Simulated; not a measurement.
# How SrCaCl2F2 (model structure) absorbs and reflects light, part 3 of 3

Aim: the dielectric function of SrCaCl2F2 (model structure), and the optical constants that follow from it. The cell was made here by substitution or stacking, whether or not such a phase is known. It was built so: 1 of the 2 Sr atoms of the cell replaced by Ca in the P4/nmm structure of SrClF.

DFT, PBE, plane-wave PAW, default files, scalar-relativistic, independent-particle optical response without local fields.

So far, electronic dielectric constant ε∞, mean over x, y and z (by symmetry where fewer were run): step 4 (spectrum) 3.17.

## (5) Static response with local fields

A static field by perturbation theory: the induced potential is included, and the Born charges come with it.

This step: DFT, PBE, plane-wave PAW, default files, scalar-relativistic, static field response by perturbation theory with local fields.

Contents of input.yaml:

```yaml
crystal:
  lattice:
    - [4.0445204947, 0.0, 0.0]
    - [0.0, 4.0445204947, 0.0]
    - [0.0, 0.0, 6.9917026436]
  atoms:
    - { symbol: Sr, position: [0.5, 0.0, 0.2028105224] }
    - { symbol: Ca, position: [0.0, 0.5, 0.8092856245] }
    - { symbol: Cl, position: [0.0, 0.5, 0.3598707279] }
    - { symbol: Cl, position: [0.5, 0.0, 0.6471421339] }
    - { symbol: F, position: [0.5, 0.5, -0.0095545043] }
    - { symbol: F, position: [0.0, 0.0, -0.0095545043] }
kpoints:
  mp_grid: { grid: [6, 6, 3] }
scf:
  occupations: { method: fixed }
hamiltonian:
  xc: pbe
  pseudopotentials: { kind: paw }
dielectric: {}
```

Run with:

```
$ dft run input.yaml --threads 2 --pin off --max-ram 5120MiB --backend cpu --events-out ev --progress --plain --runs-dir out
```

Numbers of over 12 decimals in the logs are rounded to 6 here.

Output:

```text
[...]
Crystal: 6 atoms, lattice volume = 114.371 Å³
Basis set: ecut = 420 eV, 2255 PW (Γ), exchange–correlation on 60×60×96 points (8 copies of the dense FFT grid, shifted against one another)
Bands: 30, of which v1, the nominal top of the filled ones, is band 24 counted from 1 (23 counted from 0)
Symmetry: 8 space group operations
k-points: 40 of 108 (irreducible under 2 space group operations, time reversal used)
[...]
SCF iter   1: F=—  HF=-9150.411926 eV  |F-HF|=—  |Δ(HF+E_count)|=         —  Δρ=7.50e-4  dr2=9.95e-4  ethr=1.77e-3  ⟨swp⟩=7.0  Hψ=5033  notcnv=0  defer=136
[...]
SCF iter   9: F=-9150.417286 eV  HF=-9150.417286 eV  |F-HF|=1.46e-11  |Δ(HF+E_count)|=  1.40e-10  Δρ=1.17e-7  dr2=1.55e-11  ethr=1.00e-12  ⟨swp⟩=13.1  Hψ=6737  notcnv=0
SCF 1 converged in 9 iterations: F = -9150.417286 eV  dr2 = 1.55e-11
[...]
DFPT response loops at Γ: preconditioner auto → none (the input reference at scf.mixing.eps_inf says where Resta's filter doesn't serve); β = 0.50; Broyden in place of MSR1
── the response to a field inside a basis, on 6×6×4 k-points: an SCF that follows is theirs, and a resumed run solves both again ──
Bands: 25, of which v1, the nominal top of the filled ones, is band 24 counted from 1 (23 counted from 0)
k-points: 12 of 144 (time reversal used)
[...]
Eigensolver: Dense (12 Hₖ)
SCF iter   1: F=—  HF=-9150.396955 eV  |F-HF|=—  |Δ(HF+E_count)|=         —  Δρ=3.20e-4  dr2=2.72e-5  ethr=1.00e-1
[...]
SCF iter   4: F=-9150.396961 eV  HF=-9150.396961 eV  |F-HF|=8.33e-9  |Δ(HF+E_count)|=   9.68e-7  Δρ=3.48e-6  dr2=8.14e-9  ethr=2.55e-9
SCF 1 converged in 4 iterations: F = -9150.396961 eV  dr2 = 8.14e-9
[...]
SCF converged after 9 iterations
Free energy (F): -9150.417286 eV
[...]
Internal energy: -9150.417286 eV  (E = F + TS)
E sigma→0 (E₀):  -9150.417286 eV
Fermi energy:    4.364120 eV
[...]
--- Band table (eV; the first three rows and the last of 40) ---
  k-point 0: bands = [... 20 lower, 3.3938, 4.3393, 4.3641, 4.3641, 10.1118, 10.3075, 11.1803, 11.3984, ... 2 higher]
  k-point 1: bands = [... 20 lower, 3.4673, 3.9799, 4.3367, 4.3367, 10.4110, 10.9997, 11.2586, 11.4277, ... 2 higher]
  k-point 2: bands = [... 20 lower, 3.4202, 4.0843, 4.2796, 4.3281, 10.5608, 10.7967, 11.2862, 11.5058, ... 2 higher]
  k-point 39: bands = [... 20 lower, 3.4994, 3.8724, 3.8724, 3.9371, 11.6240, 11.8222, 11.8905, 11.8905, ... 2 higher]
--- Dielectric response (ions clamped): 3 representative field directions + reference, inside a basis on a mesh of 144 k-points (Σ response iterations 18) ---
  ε∞ (high-frequency dielectric tensor):
        2.970867     0.000000     0.000000
        0.000000     2.970867     0.000000
        0.000000     0.000000     2.885144
  Born effective charges Z* (e; rows j = field, columns β = displacement):
    site 0:
         2.50350    0.00000    0.00000
         0.00000    2.50350    0.00000
         0.00000    0.00000    2.56484
    site 1:
         2.59288    0.00000   -0.00000
         0.00000    2.59288    0.00000
        -0.00000    0.00000    2.52406
    site 2:
        -1.26844    0.00000    0.00000
         0.00000   -1.26844    0.00000
         0.00000    0.00000   -1.05007
    site 3:
        -1.27934    0.00000    0.00000
         0.00000   -1.27934    0.00000
        -0.00000    0.00000   -1.08144
    site 4:
        -1.27932    0.00000   -0.00000
         0.00000   -1.26928    0.00000
        -0.00000    0.00000   -1.47870
    site 5:
        -1.26928    0.00000   -0.00000
         0.00000   -1.27932    0.00000
        -0.00000    0.00000   -1.47870
  Z* charge neutrality: 2.138e-3 e pre-enforcement
  solved inside a basis spanned on kpoints, on 6×6×4 k-points, its susceptibility summed on 8×8×6: ε∞ is read to err by 7.1e-3, Z* by 1.2e-2 e (field_mesh: kpoints solves on kpoints); Z* is corrected for what the basis lacks
```

It took 53 s on 2 threads of Arm Neoverse V1, shared host; peak memory 0.85 GiB.

Read-outs, printed or worked out from the files:

```
electronic dielectric constant ε∞, mean over x, y and z (by symmetry where fewer were run) : 2.942
```

ε∞ with local fields:

```
2.97 0.00 0.00
0.00 2.97 0.00
0.00 0.00 2.89
```

Diagonal elements. Born, by row:

| atom | Z*xx (e) | Z*yy (e) | Z*zz (e) |
| --- | --- | --- | --- |
| Sr1 | 2.503 | 2.503 | 2.565 |
| Ca2 | 2.593 | 2.593 | 2.524 |
| Cl3 | -1.268 | -1.268 | -1.05 |
| Cl4 | -1.279 | -1.279 | -1.081 |
| F5 | -1.279 | -1.269 | -1.479 |
| F6 | -1.269 | -1.279 | -1.479 |

Mean Born charges are Sr +2.52, Ca +2.57, Cl -1.20 and F -1.34, against formal valences of +2, +2, -1 and -1. That of Ca exceeds its valence by 28 %, the mark of charge moving along hybridised bonds as the atoms shift.

## (6) Outcome

```yaml
gap_on_the_path: 5.75 eV
least_direct_gap_on_the_path: 5.75 eV
electronic_dielectric_constant_eps_infinity_mean_over_x_y_and_z_by_symmetry_where_fewer_were_run_independent_particles: 3.17
absorption_onset_first_axis_alpha_over_1e4_cm_minus1_or_the_direct_gap_if_that_lies_higher: 5.92 eV
main_peak_of_im_epsilon_first_axis: 7.16 eV
electronic_dielectric_constant_eps_infinity_mean_over_x_y_and_z_by_symmetry_where_fewer_were_run_static_response_with_local_fields: 2.94
```

**Reading.** At this level (PBE, independent particles) SrCaCl2F2 has a mean ε∞ = 3.17 (2.94 with local fields) and n = 1.79 at 1550 nm (E ∥ x); absorption sets in near 5.9 eV, and Im ε peaks at 7.2 eV (E ∥ x). The cell grew by 3.9 % in volume. The gap on the path is direct, 5.75 eV. The absorption coefficient passes 10⁴ cm⁻¹ at 5.92 eV, in the ultraviolet, so the visible is passed. Distinct maxima of Im ε, read by a parabola through the highest points, lie at 7.16 eV (6.1), 7.94 eV (5.3), 8.78 eV (4.6) and 9.40 eV (4.6) for E ∥ x or y. The static values by axis are 3.20 (xy), 3.11 (z). The f-sum over the summed bands holds 35.0 of the cell's 48 electrons outside the frozen cores. Up to 30 eV the strength has a mean oscillator energy of 13.0 eV, well above the main peak, so higher transitions carry much of it. A film 1 µm thick would pass 85 % of daylight and look colourless in transmission (x = 0.313, y = 0.330). In the base spectrum excitons and phonon-assisted transitions are missing, and so are local fields; PBE gaps are as a rule too small, which pulls the onset down and ε∞ up. In the base run ε includes the program's bounded estimate of what the bands above those summed add.

[Logs are printed without paths, hosts, clocks, repeated set-up lines and the standing remarks that a program may print on its own settings, such as how far it seeks lower states.]

[Hosts, paths, dates, database ids (printed as entryN), source tags and the programs' standing remarks are cut or masked in the printed files.]
